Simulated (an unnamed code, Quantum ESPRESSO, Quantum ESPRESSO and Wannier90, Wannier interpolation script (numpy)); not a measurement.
**MnIr: intrinsic Hall effects**

Wanted: a Wannier model of MnIr with spin–orbit coupling, checked against the run, and its Hall response.

Main program and level: Quantum ESPRESSO and Wannier90; PBE, plane waves, spinors with spin–orbit coupling; Wannier interpolation.

### Step 1. Starting point

It takes space group R-3m (No. 166, trigonal). Conventional cell: a = 2.649 Å, b = 2.649 Å, c = 12.720 Å, α = 90.00°, β = 90.00°, γ = 120.00°. Nearest to Mn lie 6 Ir at 2.61 Å and 6 Mn at 2.65 Å. Nearest to Ir lie 6 Mn at 2.61 Å and 6 Ir at 2.65 Å. Farther neighbours are not listed.

The cell is taken from the Materials Project. The cell comes from a database of computed structures and need not be a phase that has been made.

### Step 2. The state with spin–orbit coupling

Anomalous and spin Hall currents need spin–orbit coupling here, so the states are spinors from the start. The run fixes the density and the energy scale for the windows of the Wannier step. With the coupling on, the direction of the moments lowers the symmetry and decides which components may be finite.

Starting order: parallel moments, majority spin along (0.00, 0.00, 1.00).

Input file scf.in:

```
&control
  calculation = 'scf', prefix = 'w', outdir = './tmp', pseudo_dir = './pseudo'
/
&system
  ibrav = 0, nat = 2, ntyp = 2
  ecutwfc = 82
  occupations = 'smearing', smearing = 'fd', degauss = 0.003675
  nbnd = 55
  noncolin = .true., lspinorb = .true.
  starting_magnetization(1) = 0.350, angle1(1) = 0.0000, angle2(1) = 0.0000
/
&electrons
  conv_thr = 1e-09, mixing_beta = 0.4, mixing_mode = 'plain', electron_maxstep = 100
/
CELL_PARAMETERS angstrom
 1.32459671 0.76475627 4.23986142
 -1.32459671 0.76475627 4.23986142
 0.00000000 -1.52951253 4.23986142
ATOMIC_SPECIES
 Mn 1.0 Mn.upf
 Ir 1.0 Ir.upf
ATOMIC_POSITIONS crystal
 Mn 0.50000000 0.50000000 0.50000000
 Ir 0.00000000 0.00000000 0.00000000
K_POINTS automatic
 9 9 9 0 0 0
```

Started as:

```
> OMP_NUM_THREADS=1 mpirun -n 4 pw.x -nk 4 -in scf.in > scf.out
```

Output:

```text
[excerpt: banner, timings and solver notes left out]
Program PWSCF v.7.5 starts
     bravais-lattice index     =            0
     lattice parameter (alat)  =       8.5176  a.u.
     unit-cell volume          =     173.9027 (a.u.)^3
     number of atoms/cell      =            2
     number of atomic types    =            2
     number of electrons       =        32.00
     number of Kohn-Sham states=           55
     kinetic-energy cutoff     =      82.0000  Ry
     charge density cutoff     =     328.0000  Ry
     scf convergence threshold =      1.0E-09
     mixing beta               =       0.4000
     number of iterations used =            8  plain     mixing
     Exchange-correlation= PBE
                           (   1   4   3   4   0   0   0)
     Noncollinear calculation with spin-orbit
     celldm(1)=   8.517579  celldm(2)=   0.000000  celldm(3)=   0.000000
     celldm(4)=   0.000000  celldm(5)=   0.000000  celldm(6)=   0.000000
     crystal axes: (cart. coord. in units of alat)
               a(1) = (   0.293878   0.169670   0.940664 )
               a(2) = (  -0.293878   0.169670   0.940664 )
               a(3) = (   0.000000  -0.339341   0.940664 )
     reciprocal axes: (cart. coord. in units 2 pi/alat)
               b(1) = (  1.701389  0.982297  0.354360 )
               b(2) = ( -1.701389  0.982297  0.354360 )
               b(3) = (  0.000000 -1.964595  0.354360 )
     PseudoPot. # 1 for Mn read from file:
     ./pseudo/Mn.upf
     Pseudo is Norm-conserving + core correction, Zval = 15.0
     Generated using ONCVPSP code by D. R. Hamann
     PseudoPot. # 2 for Ir read from file:
     ./pseudo/Ir.upf
     Pseudo is Norm-conserving + core correction, Zval = 17.0
     Generated using ONCVPSP code by D. R. Hamann
     atomic species   valence    mass     pseudopotential
     Mn               15.00     1.00000     Mn( 1.00)
     Ir               17.00     1.00000     Ir( 1.00)
     12 Sym. Ops., with inversion, found
   Cartesian axes
     site n.     atom                  positions (alat units)
         1        Mn     tau(   1) = (   0.0000000   0.0000000   1.4109954  )
         2        Ir     tau(   2) = (   0.0000000   0.0000000   0.0000000  )
     number of k points=    85  Fermi-Dirac smearing, width (Ry)=  0.0037
                       cart. coord. in units 2pi/alat
        k(    1) = (   0.0000000   0.0000000   0.0000000), wk =   0.0013717
        k(    2) = (   0.0000000  -0.2182883   0.0393733), wk =   0.0082305
[... cut ...]
    19.9574  20.4033  20.7333  20.7717  20.9332  21.0526  21.3782  21.8743
    22.1625  22.5415  22.9872  23.3028  23.5035  23.8674  24.3611  24.8393
    36.0418  36.4087  37.4431  37.6612  39.6472  39.8451  40.2775  40.5642
    40.6793  40.9520  42.5142  42.5949  44.8164  44.8904  46.0480
          k =-0.0000 0.0000 0.4725 (  2180 PWs)   bands (ev):
   -69.9649 -69.9221 -57.3957 -55.8061 -36.6519 -36.6222 -26.5885 -26.4916
   -25.5564 -24.5259 -24.4156 -23.8729 -23.1485 -23.0940 -22.8645 -22.8130
    13.5681  13.5681  16.4774  16.7207  18.6461  18.6572  18.6725  18.6993
    19.6866  19.7246  20.3597  21.0510  21.1244  21.3812  21.8173  21.8414
    21.9486  22.1813  22.2642  22.6258  22.6442  22.6952  23.8550  23.9067
    35.6368  35.9393  37.9009  37.9475  39.4967  39.7237  43.4329  43.4738
    44.5018  44.7309  44.9186  45.1970  46.2980  46.5803  46.6718
          k =-0.0000 1.7463 0.1575 (  2193 PWs)   bands (ev):
   -69.9576 -69.9148 -57.3905 -55.8006 -36.6708 -36.6409 -26.6080 -26.4898
   -25.5792 -24.5468 -24.4124 -23.8991 -23.1624 -23.1096 -22.9316 -22.8828
    14.1353  14.1384  16.6980  16.9261  18.4395  18.4646  18.5529  18.5681
    19.7624  19.8215  20.1815  20.7218  20.9597  21.2386  21.5946  21.8233
    21.9493  22.4187  22.5484  22.7310  22.7891  23.1619  24.0116  24.2345
    36.3644  36.6488  38.5819  38.7450  38.9489  39.1116  41.8836  42.1056
    42.9114  43.2145  43.6963  43.9592  45.4853  45.5863  46.9086
     the Fermi energy is    22.6264 ev
!    total energy              =    -448.52908303 Ry
     estimated scf accuracy    <          7.9E-10 Ry
     smearing contrib. (-TS)   =      -0.00149660 Ry
     internal energy E=F+TS    =    -448.52758643 Ry
     The total energy is F=E-TS. E is the sum of the following terms:
     one-electron contribution =    -111.76108353 Ry
     hartree contribution      =      77.93531058 Ry
     xc contribution           =     -80.40519464 Ry
     ewald contribution        =    -334.29661884 Ry
     total magnetization       =     0.00     0.00     1.49 Bohr mag/cell
     absolute magnetization    =     1.72 Bohr mag/cell
     convergence has been achieved in  25 iterations
     XML data file, charge density, pseudopotentials, collected wavefunctions
     Called by init_run:
     Called by electrons:
     Called by c_bands:
     Called by *egterg:
     Called by h_psi:
                                        0.00s GPU  (    2001 calls)
     General routines
     Parallel routines
=------------------------------------------------------------------------------=
   JOB DONE.
=------------------------------------------------------------------------------=
=------------------------------------------------------------------------------=
   JOB DONE.
=------------------------------------------------------------------------------=
```

Run time: 7.9 min. Hardware: 4 MPI ranks of Arm Neoverse V2, shared host.

This step gave:

| Quantity | Value |
| --- | --- |
| Fermi energy | 22.63 eV |
| magnetization | 0, 0, 1.49 μB |
| absolute magnetization | 1.72 μB |

Spin moment in the sphere by atom:

| atom | x (μB) | y (μB) | z (μB) | size |
| --- | --- | --- | --- | --- |
| Mn1 | 0.00 | 0.00 | 1.55 | 1.55 |
| Ir2 | 0.00 | 0.00 | -0.08 | 0.08 |

The run ends ferromagnetic, in the typed pattern.

### Step 3. States along a path

A path that lies mostly off the mesh serves as the test of the interpolation.

Input file bands.in:

```
&control
  calculation = 'bands', prefix = 'w', outdir = './tmp', pseudo_dir = './pseudo', verbosity = 'low'
/
&system
  ibrav = 0, nat = 2, ntyp = 2
  ecutwfc = 82
  occupations = 'smearing', smearing = 'fd', degauss = 0.003675
  nbnd = 55
  noncolin = .true., lspinorb = .true.
  starting_magnetization(1) = 0.350, angle1(1) = 0.0000, angle2(1) = 0.0000
/
&electrons
  conv_thr = 1e-09, mixing_beta = 0.4, mixing_mode = 'plain', electron_maxstep = 100, diago_full_acc = .true.
/
CELL_PARAMETERS angstrom
 1.32459671 0.76475627 4.23986142
 -1.32459671 0.76475627 4.23986142
 0.00000000 -1.52951253 4.23986142
ATOMIC_SPECIES
 Mn 1.0 Mn.upf
 Ir 1.0 Ir.upf
ATOMIC_POSITIONS crystal
 Mn 0.50000000 0.50000000 0.50000000
 Ir 0.00000000 0.00000000 0.00000000
K_POINTS crystal_b
6
 0.00000000 0.00000000 0.00000000 10
 0.50000000 0.50000000 0.50000000 10
 0.81164374 0.18835626 0.50000000 10
 0.50000000 -0.18835626 0.18835626 10
 0.50000000 -0.00000000 -0.00000000 10
 0.00000000 0.00000000 0.00000000 10
```

Started as:

```
> OMP_NUM_THREADS=1 mpirun -n 4 pw.x -nk 4 -in bands.in > bands.out
```

Output:

```text
[excerpt: banner, timings and solver notes left out]
[banner, memory and clock lines left out]
     bravais-lattice index     =            0
     lattice parameter (alat)  =       8.5176  a.u.
     unit-cell volume          =     173.9027 (a.u.)^3
     number of atoms/cell      =            2
     number of atomic types    =            2
     number of electrons       =        32.00
     number of Kohn-Sham states=           55
     kinetic-energy cutoff     =      82.0000  Ry
     charge density cutoff     =     328.0000  Ry
     Exchange-correlation= PBE
[...]
-69.9650 -69.9222 -57.3952 -55.8056 -36.6536 -36.6238 -26.5883 -26.5085
   -25.5572 -24.5378 -24.4856 -23.8759 -23.0640 -23.0513 -22.8607 -22.8115
    12.5253  12.5899  15.9755  16.0714  18.4816  18.5124  19.3765  19.4925
    20.3723  20.3808  20.5474  21.0347  21.2149  21.3985  21.9132  21.9670
    22.4329  22.5582  23.4103  23.4544  23.4936  23.8590  24.5911  24.7432
    30.6881  31.1369  37.1701  37.1793  39.7989  39.9123  42.9022  43.1151
    43.1908  43.4153  44.6109  44.6224  45.5785  45.6087  45.9137
     XML data file, pseudopotentials, collected wavefunctions
                                        0.00s GPU  (     553 calls)
                                        0.00s GPU  (     553 calls)
```

The job ended after 1.7 min (4 MPI ranks).

### Step 4. States on the Wannier mesh

This interface needs every point of a uniform mesh, without symmetry, and many empty states for the outer window.

Input file nscf.in:

```
&control
  calculation = 'nscf', prefix = 'w', outdir = './tmp', pseudo_dir = './pseudo', verbosity = 'low'
/
&system
  ibrav = 0, nat = 2, ntyp = 2
  ecutwfc = 82
  occupations = 'smearing', smearing = 'fd', degauss = 0.003675
  nbnd = 90
  noncolin = .true., lspinorb = .true.
  starting_magnetization(1) = 0.350, angle1(1) = 0.0000, angle2(1) = 0.0000
  nosym = .true., noinv = .true.
/
&electrons
  conv_thr = 1e-09, mixing_beta = 0.4, mixing_mode = 'plain', electron_maxstep = 100, diago_full_acc = .true.
/
CELL_PARAMETERS angstrom
 1.32459671 0.76475627 4.23986142
 -1.32459671 0.76475627 4.23986142
 0.00000000 -1.52951253 4.23986142
ATOMIC_SPECIES
 Mn 1.0 Mn.upf
 Ir 1.0 Ir.upf
ATOMIC_POSITIONS crystal
 Mn 0.50000000 0.50000000 0.50000000
 Ir 0.00000000 0.00000000 0.00000000
K_POINTS crystal
216
 0.0000000000 0.0000000000 0.0000000000 0.00462963
 0.0000000000 0.0000000000 0.1666666667 0.00462963
 0.0000000000 0.0000000000 0.3333333333 0.00462963
 ... (the rest of the uniform mesh)
```

Started as:

```
> OMP_NUM_THREADS=1 mpirun -n 4 pw.x -nk 4 -in nscf.in > nscf.out
```

Output:

```text
[excerpt: banner, timings and solver notes left out]
[banner, memory and clock lines left out]
     bravais-lattice index     =            0
     lattice parameter (alat)  =       8.5176  a.u.
     unit-cell volume          =     173.9027 (a.u.)^3
     number of atoms/cell      =            2
     number of atomic types    =            2
     number of electrons       =        32.00
     number of Kohn-Sham states=           90
     kinetic-energy cutoff     =      82.0000  Ry
     charge density cutoff     =     328.0000  Ry
     Exchange-correlation= PBE
[...]
The potential is recalculated from file :
     ./tmp/w.save/charge-density
     Starting wfcs are   40 randomized atomic wfcs +   50 random wfcs
     Band Structure Calculation
MPI_ABORT was invoked on rank 2 in communicator MPI_COMM_WORLD
  Errorcode: 305
NOTE: invoking MPI_ABORT causes Open MPI to kill all MPI processes.
You may or may not see output from other processes, depending on
exactly when Open MPI kills them.
"abort". This may have caused other processes in the application to be
terminated by signals sent by prterun (as reported here).
"abort". This may have caused other processes in the application to be
terminated by signals sent by prterun (as reported here).
```

Run time: 5.1 min. Hardware: 4 MPI ranks.

The run ended with an error.

### Step 5. What came out

```yaml
hall_conductivities: none obtained
```

No Hall value is taken from this chain: it ended before the sums over the zone.

[Logs and program files are shortened in this print: banners, set-up blocks, solver, clock and traceback lines can be left out without a mark of their own.]

[Logs are printed without paths, hosts, clocks, repeated set-up lines and the standing remarks that a program may print on its own settings, such as how far it seeks lower states.]

[Hosts, paths, dates, database ids (printed as entryN), source tags and the programs' standing remarks are cut or masked in the printed files.]

[Where a cell is said to come from a database of computed structures, the database is the Materials Project.]

[Lattice constants of own cells that a recipe calls measured were typed without a cited source.]
